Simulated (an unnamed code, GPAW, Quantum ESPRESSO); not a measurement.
# Monolayer Ta2CS2: surface electronic structure, part 7 of 8

Wanted: the bands by layer, the work function or ionisation potential, and valence spectra of monolayer Ta2CS2. Spin–orbit coupling is left out of the bands unless a step names it.

unnamed code, Quantum ESPRESSO 7.5 and GPAW 26.7.0; DFT, LDA, plane-wave PAW, default files, scalar-relativistic (the session's first sound run).

So far, work function, upper face (eV): step 3 (relaxing the atoms, LDA) 5.67; step 4 (bands by layer, LDA) 5.67; step 6 (Quantum ESPRESSO: planar potential) 5.68; step 9 (the same cell in GPAW, LDA, GPAW) 5.68.

## Step 10: GPAW with atomic orbitals

This step: DFT, LDA, PAW datasets of GPAW, numerical atomic orbitals (LCAO), scalar-relativistic (GPAW 26.7.0).

An atomic-orbital basis pays off in large cells; this run shows what it costs in accuracy.

File run.py:

```python
import json
import numpy as np
from ase import Atoms
from ase.parallel import paropen
from gpaw import GPAW, PW, FermiDirac, Mixer, MixerDif, setup_paths

atoms = Atoms(['S', 'Ta', 'C', 'Ta', 'S'],
              cell=[[3.287843, 0.0, 0.0], [-1.643921, 2.847355, 0.0], [0.0, 0.0, 20.57182]],
              scaled_positions=[[0.333333, 0.666667, 0.63258], [0.0, -0.0, 0.555809], [0.666667, 0.333333, 0.5], [0.333333, 0.666667, 0.444191], [0.0, -0.0, 0.36742]],
              pbc=(True, True, True))
params = dict(mode='lcao',
              xc='LDA',
              kpts={'size': (12, 12, 1), 'gamma': True},
              occupations=FermiDirac(0.05),
              nbands=-8,
              maxiter=200,
              txt='gs.txt',
              basis='dzp',
              h=0.2,
              mixer=Mixer(0.05, 8, 80))
atoms.calc = calc = GPAW(**params)
atoms.get_potential_energy()
ef = calc.get_fermi_level()
nk, ns = len(calc.get_ibz_k_points()), calc.get_number_of_spins()
out = dict(free=atoms.get_potential_energy(force_consistent=True), ef=ef, nel=calc.get_number_of_electrons(), cell=atoms.cell[:], frac=atoms.get_scaled_positions(wrap=False),
           eig=[[calc.get_eigenvalues(k, s) for k in range(nk)] for s in range(ns)], forces=atoms.get_forces(apply_constraint=False))
out['v'] = calc.get_electrostatic_potential().mean(axis=(0, 1))
out['site_potential'] = calc.get_atomic_electrostatic_potentials()
dos = calc.dos(shift_fermi_level=False)
e = ef + np.arange(-30, 12, 0.05)
out['e'], out['dos'] = e - ef, dos.raw_dos(e, width=0.15)
kpts = [[0.333333, 0.333333, 0.0], [0.316667, 0.316667, 0.0], [0.3, 0.3, 0.0], [0.283333, 0.283333, 0.0], ..., [0.35, 0.3, 0.0]]  # list cut here
bands = calc.fixed_density(kpts=kpts, symmetry='off', txt='bands.txt')
out['band_e'] = [[bands.get_eigenvalues(k, s) for k in range(len(kpts))] for s in range(ns)]
bands.write('bands.gpw', mode='all')
with paropen('out.json', 'w') as f:
    json.dump(out, f, default=lambda a: a.tolist())
```

The run is started by

```bash
OMP_NUM_THREADS=1 mpirun -n 4 gpaw python run.py > run.log
```

Numbers of over 12 decimals in the logs are rounded to 6 here.

Log:

```text
__  _  _
 | _ |_)|_||  |
 |__||  | ||/\| - 26.7.0

units:  Angstrom and eV
cores:  4
OpenMP: True

Versions:

Paths:

Git-hashes:

OMP_NUM_THREADS: 1

Environment variables:
  GPAW_CPUPY:          False
  GPAW_DEBUG:          False
  GPAW_MPI_BACKEND:    cgpaw
  GPAW_MPI_OPTIONS:    None
  GPAW_NO_C_EXTENSION: False
  GPAW_NO_GPU_MPI:     False
  GPAW_TRACE:          False
  GPAW_USE_GPUS:       False

Input parameters:
  mode=LCAO(),
  basis={'default': 'dzp'},
  h=0.2,
  kpts=MonkhorstPack(size=(12, 12, 1), gamma=True),
  maxiter=200,
  mixer=Pulay(name='pulay', nmaxold=8, beta=0.05, weight=80, sigma=0.015, g_ss=None),
  nbands=-8,
  occupations=Occupations(name='fermi-dirac', width=0.05, fixmagmom=False),
  xc=XC(name='LDA')

         S

       Ta
            C
         Ta

       S

Atoms  # Å, Bohr magnetons
|   | symbol |         x |        y |         z |    initial magnetic moments |
|---|--------|-----------|----------|-----------|-----------------------------|
| 0 |      S | -0.000001 | 1.898238 | 13.013322 | ( 0.0000,  0.0000,  0.0000) |
| 1 |     Ta |  0.000000 | 0.000000 | 11.434003 | ( 0.0000,  0.0000,  0.0000) |
| 2 |      C |  1.643923 | 0.949117 | 10.285910 | ( 0.0000,  0.0000,  0.0000) |
| 3 |     Ta | -0.000001 | 1.898238 |  9.137817 | ( 0.0000,  0.0000,  0.0000) |
| 4 |      S |  0.000000 | 0.000000 |  7.558498 | ( 0.0000,  0.0000,  0.0000) |

Unit cell  # Å
| periodic |         x |        y |         z |   lengths |     angles |
|----------|-----------|----------|-----------|-----------|------------|
|      yes |  3.287843 | 0.000000 |  0.000000 |  3.287843 |  90.000000 |
|      yes | -1.643921 | 2.847355 |  0.000000 |  3.287842 |  90.000000 |
|      yes |  0.000000 | 0.000000 | 20.571820 | 20.571820 | 119.999997 |

Number of symmetries: 1
Symmetry operations  # r_c * U_cc + t_c -> r_c
|   | kind |            matrix            |
|---|------|------------------------------|
| 0 |  E   |  1, 0, 0,  0, 1, 0,  0, 0, 1 |

BZ-sampling:
  Number of BZ points: 144
  Number of IBZ points: 74

  Monkhorst-Pack size: [12, 12, 1]
  Monkhorst-Pack shift: [0.041667, 0.041667, 0.0]

K-points  # in reciprocal-cell coordinates
|     |                                coordinates |     weight |
|-----|--------------------------------------------|------------|
|   0 | ( -0.00000000,  -0.00000000,   0.00000000) | 0.00694444 |
|   1 | ( -0.00000000,   0.08333333,   0.00000000) | 0.01388889 |
|   2 | ( -0.00000000,   0.16666667,   0.00000000) | 0.01388889 |
|   3 | ( -0.00000000,   0.25000000,   0.00000000) | 0.01388889 |
|   4 | ( -0.00000000,   0.33333333,   0.00000000) | 0.01388889 |
|   5 | ( -0.00000000,   0.41666667,   0.00000000) | 0.01388889 |
|   6 | ( -0.00000000,   0.50000000,   0.00000000) | 0.00694444 |
|   7 | (  0.08333333,  -0.41666667,   0.00000000) | 0.01388889 |
|   8 | (  0.08333333,  -0.33333333,   0.00000000) | 0.01388889 |
|   9 | (  0.08333333,  -0.25000000,   0.00000000) | 0.01388889 |
| ... |                                            |            |
|  73 | (  0.50000000,   0.50000000,   0.00000000) | 0.00694444 |

basis functions: 97
Spin-components: 1 (collinear spins)
Bands:           29
Projectors:      27
Spin-degeneracy: 2
Datatype:        <class 'complex'>

  Storage: CPU
  Wave functions: 3_330_592 bytes (832_648 per core)

Parallelization:
  kpt:    4
  domain: 1
  band:   1

Density:
  Valence electrons: 42.0
  Components: 1
  Grid points: [ 16  16 104]
  Charge: 0.0  # |e|

Potential:
  Grid points: [ 16  16 104]

species:
  S:
    name:    Sulfur
    Z:       16.0
    valence: 6
    core:    10
    charge:  0.0  # [|e|]
    file:    S.LDA.gz
    compensation charges:
      type: gauss
      rc: 0.24  # [Å]
      lmax: 2
    cutoffs:
      filter: 1.77  # [Å]
      core: 1.66  # [Å]
    projectors
    | kind |    occ | energy [eV] | rcut [Å] |
    |------|--------|-------------|----------|
    |   3s |  2.000 |     -17.278 |    0.974 |
    |   3p |  4.000 |      -7.106 |    0.979 |
    |    s |        |       9.933 |    0.974 |
    |    p |        |      20.105 |    0.979 |
    |    d |        |       0.000 |    0.900 |

    LCAO basis set for S:
      Name: dzp
      File: S.dzp.basis.gz
      Number of radial functions: 5
      Number of spherical harmonics: 13
        l=0, rc=5.5156 Bohr: 3s-sz confined orbital
        l=1, rc=6.9375 Bohr: 3p-sz confined orbital
        l=0, rc=3.0469 Bohr: 3s-dz split-valence wave
        l=1, rc=3.9375 Bohr: 3p-dz split-valence wave
        l=2, rc=6.9375 Bohr: d-type Gaussian polarization
      Number of RI-basis functions 0

  Ta:
    name:    Tantalum
    Z:       73.0
    valence: 13
    core:    60
    charge:  0.0  # [|e|]
    file:    Ta.LDA.gz
    compensation charges:
      type: gauss
      rc: 0.42  # [Å]
      lmax: 2
    cutoffs:
      filter: 2.36  # [Å]
      core: 3.45  # [Å]
    projectors
    | kind |    occ | energy [eV] | rcut [Å] |
    |------|--------|-------------|----------|
    |   5s |  2.000 |     -72.979 |    1.365 |
    |   6s |  2.000 |      -5.599 |    1.365 |
    |   5p |  6.000 |     -39.590 |    1.349 |
    |   6p |  0.000 |      -1.483 |    1.349 |
    |   5d |  3.000 |      -3.794 |    1.307 |
    |    d |        |      23.417 |    1.307 |

    LCAO basis set for Ta:
      Name: dzp
      File: Ta.dzp.basis.gz
      Number of radial functions: 11
      Number of spherical harmonics: 29
        l=0, rc=3.4531 Bohr: 5s-sz confined orbital
        l=0, rc=9.2500 Bohr: 6s-sz confined orbital
        l=1, rc=4.1562 Bohr: 5p-sz confined orbital
        l=1, rc=13.0938 Bohr: 6p-sz confined orbital
        l=2, rc=7.7188 Bohr: 5d-sz confined orbital
        l=0, rc=2.2031 Bohr: 5s-dz split-valence wave
        l=0, rc=5.5781 Bohr: 6s-dz split-valence wave
        l=1, rc=2.6094 Bohr: 5p-dz split-valence wave
        l=1, rc=8.1250 Bohr: 6p-dz split-valence wave
        l=2, rc=4.5156 Bohr: 5d-dz split-valence wave
        l=1, rc=9.2500 Bohr: p-type Gaussian polarization
      Number of RI-basis functions 0

  C:
    name:    Carbon
    Z:       6.0
    valence: 4
    core:    2
    charge:  0.0  # [|e|]
    file:    C.LDA.gz
    compensation charges:
      type: gauss
      rc: 0.20  # [Å]
      lmax: 2
    cutoffs:
      filter: 1.14  # [Å]
      core: 1.14  # [Å]
    projectors
    | kind |    occ | energy [eV] | rcut [Å] |
    |------|--------|-------------|----------|
    |   2s |  2.000 |     -13.639 |    0.635 |
    |   2p |  2.000 |      -5.414 |    0.635 |
    |    s |        |      13.573 |    0.635 |
    |    p |        |      21.797 |    0.635 |
[...]
|   5 | ( -0.00000000,   0.41666667,   0.00000000) | 0.01388889 |
|   6 | ( -0.00000000,   0.50000000,   0.00000000) | 0.00694444 |
|   7 | (  0.08333333,  -0.41666667,   0.00000000) | 0.01388889 |
|   8 | (  0.08333333,  -0.33333333,   0.00000000) | 0.01388889 |
|   9 | (  0.08333333,  -0.25000000,   0.00000000) | 0.01388889 |
| ... |                                            |            |
|  73 | (  0.50000000,   0.50000000,   0.00000000) | 0.00694444 |

basis functions: 97
Spin-components: 1 (collinear spins)
Bands:           29
Projectors:      27
Spin-degeneracy: 2
Datatype:        <class 'complex'>

  Storage: CPU
  Wave functions: 3_330_592 bytes (832_648 per core)

Parallelization:
  kpt:    4
  domain: 1
  band:   1

Density:
  Valence electrons: 42.0
  Components: 1
  Grid points: [ 16  16 104]
  Charge: 0.0  # |e|

Potential:
  Grid points: [ 16  16 104]

species:
  S:
    name:    Sulfur
    Z:       16.0
    valence: 6
    core:    10
    charge:  0.0  # [|e|]
    file:    S.LDA.gz
    compensation charges:
      type: gauss
      rc: 0.24  # [Å]
      lmax: 2
    cutoffs:
      filter: 1.77  # [Å]
      core: 1.66  # [Å]
    projectors
    | kind |    occ | energy [eV] | rcut [Å] |
    |------|--------|-------------|----------|
    |   3s |  2.000 |     -17.278 |    0.974 |
    |   3p |  4.000 |      -7.106 |    0.979 |
    |    s |        |       9.933 |    0.974 |
    |    p |        |      20.105 |    0.979 |
    |    d |        |       0.000 |    0.900 |

    LCAO basis set for S:
      Name: dzp
      File: S.dzp.basis.gz
      Number of radial functions: 5
      Number of spherical harmonics: 13
        l=0, rc=5.5156 Bohr: 3s-sz confined orbital
        l=1, rc=6.9375 Bohr: 3p-sz confined orbital
        l=0, rc=3.0469 Bohr: 3s-dz split-valence wave
        l=1, rc=3.9375 Bohr: 3p-dz split-valence wave
        l=2, rc=6.9375 Bohr: d-type Gaussian polarization
      Number of RI-basis functions 0

  Ta:
    name:    Tantalum
    Z:       73.0
    valence: 13
    core:    60
    charge:  0.0  # [|e|]
    file:    Ta.LDA.gz
    compensation charges:
      type: gauss
      rc: 0.42  # [Å]
      lmax: 2
    cutoffs:
      filter: 2.36  # [Å]
      core: 3.45  # [Å]
    projectors
    | kind |    occ | energy [eV] | rcut [Å] |
    |------|--------|-------------|----------|
    |   5s |  2.000 |     -72.979 |    1.365 |
    |   6s |  2.000 |      -5.599 |    1.365 |
    |   5p |  6.000 |     -39.590 |    1.349 |
    |   6p |  0.000 |      -1.483 |    1.349 |
    |   5d |  3.000 |      -3.794 |    1.307 |
    |    d |        |      23.417 |    1.307 |

    LCAO basis set for Ta:
      Name: dzp
      File: Ta.dzp.basis.gz
      Number of radial functions: 11
      Number of spherical harmonics: 29
        l=0, rc=3.4531 Bohr: 5s-sz confined orbital
        l=0, rc=9.2500 Bohr: 6s-sz confined orbital
        l=1, rc=4.1562 Bohr: 5p-sz confined orbital
        l=1, rc=13.0938 Bohr: 6p-sz confined orbital
        l=2, rc=7.7188 Bohr: 5d-sz confined orbital
        l=0, rc=2.2031 Bohr: 5s-dz split-valence wave
        l=0, rc=5.5781 Bohr: 6s-dz split-valence wave
        l=1, rc=2.6094 Bohr: 5p-dz split-valence wave
        l=1, rc=8.1250 Bohr: 6p-dz split-valence wave
        l=2, rc=4.5156 Bohr: 5d-dz split-valence wave
        l=1, rc=9.2500 Bohr: p-type Gaussian polarization
      Number of RI-basis functions 0

  C:
    name:    Carbon
    Z:       6.0
    valence: 4
    core:    2
    charge:  0.0  # [|e|]
    file:    C.LDA.gz
    compensation charges:
      type: gauss
      rc: 0.20  # [Å]
      lmax: 2
    cutoffs:
      filter: 1.14  # [Å]
      core: 1.14  # [Å]
    projectors
    | kind |    occ | energy [eV] | rcut [Å] |
    |------|--------|-------------|----------|
    |   2s |  2.000 |     -13.639 |    0.635 |
    |   2p |  2.000 |      -5.414 |    0.635 |
    |    s |        |      13.573 |    0.635 |
    |    p |        |      21.797 |    0.635 |
    |    d |        |       0.000 |    0.635 |

    LCAO basis set for C:
      Name: dzp
      File: C.dzp.basis.gz
      Number of radial functions: 5
      Number of spherical harmonics: 13
        l=0, rc=5.5469 Bohr: 2s-sz confined orbital
        l=1, rc=6.6719 Bohr: 2p-sz confined orbital
        l=0, rc=3.0312 Bohr: 2s-dz split-valence wave
        l=1, rc=3.7500 Bohr: 2p-dz split-valence wave
        l=2, rc=6.6719 Bohr: d-type Gaussian polarization
      Number of RI-basis functions 0

Reference energy: -870512.609588  # eV

eigensolver:
  <gpaw.new.lcao.eigensolver.LCAOEigensolver object at 0x43f4ea505df0>
density mixing:
  Pulay-Mixer
  Linear mixing parameters: 0.05
  Old densities: 8
  Fourier metric: weight=80, sigma=0.015

occupation numbers:
  Fermi-Dirac:
    width: 0.0500  # eV

FastPoissonSolver using
    Stencil: 8*3+1=25 point O(h^6) finite-difference Laplacian
    FFT axes: [np.int64(0), np.int64(1), np.int64(2)]
    FST axes: []

xc functional:
  name: None
interpolation: tri-quintic # 5. degree polynomial

convergence criteria:
- Maximum [total energy] change in last 3 cyles: 0.0005 eV / valence electron
- Maximum integral of absolute [dens]ity change: 0.0001 electrons / valence electron
- Maximum integral of absolute [eigenst]ate change: 4e-08 eV^2 / valence electron
maximum number of iterations: 200

SCF iterations
|iter     |      energy | eigst |  dens |
|---------|-------------|-------|-------|
|iter:   1|  -46.805996 |      c|       |
|iter:   2|  -46.075491 |      c| -1.12 |
|iter:   3|  -45.216019 |      c| -1.19 |
|iter:   4|  -44.986563 |      c| -1.36 |
|iter:   5|  -44.973048 |      c| -1.60 |
|iter:   6|  -44.954014 |      c| -1.65 |
|iter:   7|  -44.953612c|      c| -2.28 |
|iter:   8|  -44.952995c|      c| -2.33 |
|iter:   9|  -44.953205c|      c| -2.84 |
|iter:  10|  -44.952784c|      c| -2.87 |
|iter:  11|  -44.952783c|      c| -3.76 |
|iter:  12|  -44.952791c|      c| -3.96 |
|iter:  13|  -44.952783c|      c| -3.93 |
|iter:  14|  -44.952783c|      c| -4.89c|

Converged in 14 steps
Energy contributions relative to reference atoms: (reference = -870512.609588)

Energy contributions:
  Kinetic:          47.180487
  Coulomb:         -49.342546
  Zero:              0.275009
  External:          0.000000
  Xc:              -43.057521
  Entropy:          -0.016422
  Spinorbit:         0.000000
  ----------------------------
  Free energy:     -44.960994
  Extrapolated:    -44.952783

dipole moment: (-15.631368, -16.803882, -0.000028)  # |e|*Ang

Fermi level: 0.424
Eigenvalues  # (at kpt = [-0.000, -0.000, 0.000])
| band index |      eig [eV] | occ [0-2] |
|------------|---------------|-----------|
|          0 |       -67.964 |     2.000 |
|        ... |               |           |
|         14 |        -3.378 |     2.000 |
|         15 |        -1.921 |     2.000 |
|         16 |        -1.921 |     2.000 |
|         17 |        -1.427 |     2.000 |
|         18 |        -0.545 |     2.000 |
|         19 |        -0.545 |     2.000 |
|         20 |         0.204 |     1.976 |
|         21 |         0.205 |     1.975 |
|         22 |         0.529 |     0.222 |
|         23 |         2.355 |     0.000 |
|         24 |         2.355 |     0.000 |
|         25 |         2.702 |     0.000 |
|         26 |         3.741 |     0.000 |
|         27 |         3.742 |     0.000 |
|         28 |         5.431 |     0.000 |

No gap
No difference between direct/indirect transitions

Forces  # eV/Ang
|        x |        y |        z |
|----------|----------|----------|
|  0.00002 | -0.00002 |  0.31746 |  # S    0
|  0.00024 | -0.00013 |  0.11132 |  # Ta   1
| -0.00030 |  0.00017 |  0.00670 |  # C    2
| -0.00021 |  0.00012 | -0.10398 |  # Ta   3
| -0.00002 |  0.00001 | -0.38237 |  # S    4

```

This step gave:

```
free energy               : -44.96 eV
Fermi energy              : 0.4244 eV
work function, upper face : 5.707 eV
work function, lower face : 5.707 eV
DOS at the Fermi level    : 1.917 states/eV/cell
```

A(k,E), total over k along the path and E. Zero: Fermi level.

Ten even steps from '_' (0.05 eV⁻¹) to '@' (5.63 eV⁻¹), each cell a mean:
```
++++==::..::==##**==--::..::----==++++==------==--....--==++
____::++++++======------::----==--....__..::--::----::..____
____::______::::..--++++**++++--::::--==++++++==++++==..____
__::__________..::______________..::----::..________..==--__
++..______________::..________::::::::..________________--++
--++==..____________::::..::--::::::____________________..--
____::====--::..::::--==**==::..______________________....__
________..::====--::--------::..____________________....____
__________________....==++==..::::________________::..______
______________..::--++--..--**++++==--::::::::::::__________
____________::--::++==::--::------==****++====--::__________
______::--++======--::======::====------==++++++++==::______
..::--------++==--::::..____::::------....______..====--::..
@@##****++--....::----::..::--==::::__::::__________::++##@@
==++++--..__..::::____......____::::..__..----------++++++==
____..::--====--__________________--========********==..____
==++++++++==--::::::::------::::::::--++**==------::--++++==
::....::----::__..::--::::::--::....::::::::::::::::::....::
==--::....::==++::..____________..::..______________....::==
..::::::::______::..__________..::::::::..____________..::..
__________________..::::..::::::________::..________..::____
________________________..________________..::::::::..______
```
Columns: k along the path (Å⁻¹) from 0 to 3.01; rows upwards: E (eV) from -7.7 to 3.18.

Peaks of A(k,E) at the labelled points: for each region the eleven nearest the zero at most, each over 6 % of that point's highest, and the highest may be left out; weight and spread sum the levels within three half widths or 0.3 eV, so near peaks share levels. Peaks of the spectral function, the first 40 of 81 rows:

```csv
point,weight on,E (eV),A (1/eV),weight near the peak,rms spread of levels (eV)
K,total,-6.14,6.459,2,0
K,total,-5.22,6.397,2,0.013
K,total,-3.7,8.262,5,0.17
K,total,-3.42,7.253,4,0.145
K,total,0.74,6.853,3,0.113
K,total,0.96,4.182,3,0.113
K,total,3.08,6.476,2,0
K,top,-6.14,1.032,0.311,0
K,top,-5.22,2.858,0.902,0.013
K,top,-3.7,3.155,1.905,0.162
K,top,-3.42,3.133,1.699,0.145
K,top,0.74,1.84,0.865,0.117
K,top,0.98,1.341,0.865,0.117
K,top,3.08,2.137,0.658,0
K,middle,-6.14,4.397,1.378,0
K,middle,-5.22,0.68,0.196,0.012
K,middle,-3.82,2.386,0.955,0.063
K,middle,-3.42,0.986,0.603,0.141
K,middle,0.74,3.172,1.271,0.104
K,middle,0.96,1.518,1.271,0.104
K,middle,3.08,2.201,0.683,0
Γ,total,-7.22,3.21,1,0
Γ,total,-5.22,6.371,2,0
Γ,total,-3.8,3.273,1,0
Γ,total,-2.34,6.56,2,0
Γ,total,-1.86,3.555,1,0
Γ,total,-0.96,6.545,2,0
Γ,total,-0.22,6.81,2,0.001
Γ,total,0.1,3.855,1,0
Γ,total,1.94,6.642,2,0
Γ,total,2.28,3.752,1,0
Γ,top,-7.22,0.937,0.292,0
Γ,top,-5.22,1.046,0.325,0
Γ,top,-3.8,1.425,0.439,0
Γ,top,-2.34,2.81,0.861,0
Γ,top,-1.86,1.416,0.4,0
Γ,top,-0.96,1.604,0.479,0
Γ,top,-0.22,2.765,0.829,0.001
Γ,top,0.1,1.191,0.29,0
Γ,top,1.94,2.178,0.662,0
```

From the Fermi level. Table of planar mean, electrostatic potential by z:

```csv
z (Å),"planar mean, electrostatic potential (eV)"
0.0,5.71
0.5,5.71
1.0,5.71
1.5,5.71
2.0,5.71
2.5,5.71
3.0,5.71
3.5,5.71
4.0,5.71
4.5,5.71
5.0,5.70
5.5,5.66
6.0,5.40
6.5,4.03
7.0,-2.18
7.5,-16.7
8.0,-8.30
8.5,-8.72
9.0,-20.6
9.5,-16.1
10.0,-10.2
10.5,-10.9
11.0,-14.4
11.5,-21.3
12.0,-10.3
12.5,-7.20
13.0,-17.1
13.5,-3.98
14.0,3.59
14.5,5.31
15.0,5.64
15.5,5.70
16.0,5.71
16.5,5.71
17.0,5.71
17.5,5.71
18.0,5.71
18.5,5.71
19.0,5.71
19.5,5.71
20.0,5.71
```

The DOS has structure finer than the step of the table below, so its rows give means over 0.5 eV, whole bins alone (the curve runs from -15.8 to 2.95 eV). Peaks (eV: height): -12.75: 4.12, -11.75: 3.59, -6.35: 2.20, -5.65: 3.64, -4.85: 7.63, -2.55: 4.86, 2.35: 5.17.

DOS against E, zero at the Fermi level; means over each step:

```csv
E (eV),DOS (states/eV/cell)
-15.5,0
-15.0,0.00260
-14.5,0.263
-14.0,0.620
-13.5,1.41
-13.0,2.87
-12.5,2.81
-12.0,0.863
-11.5,2.74
-11.0,0.432
-10.5,0
-10.0,0
-9.5,0
-9.0,0
-8.5,0
-8.0,0.01000
-7.5,0.538
-7.0,1.19
-6.5,1.72
-6.0,1.64
-5.5,2.89
-5.0,5.31
-4.5,4.14
-4.0,3.07
-3.5,3.46
-3.0,3.87
-2.5,4.54
-2.0,2.72
-1.5,1.85
-1.0,1.27
-0.5,1.31
0.0,1.43
0.5,1.16
1.0,1.40
1.5,1.12
2.0,3.45
2.5,4.38
```

Levels are drawn here with a half width of 0.1 eV, so heights of A(k,E) don't compare between steps with other widths.

(Part 7 of 8 ends here.)

[Logs are printed without paths, hosts, clocks, repeated set-up lines and the standing remarks that a program may print on its own settings, such as how far it seeks lower states.]

[Hosts, paths, dates, database ids (printed as entryN), source tags and the programs' standing remarks are cut or masked in the printed files.]

[Maps of the electrostatic potential energy from the unnamed code leave out the sawtooth potential of an applied field or a dipole correction, so their vacuum need not be flat; work functions include it.]
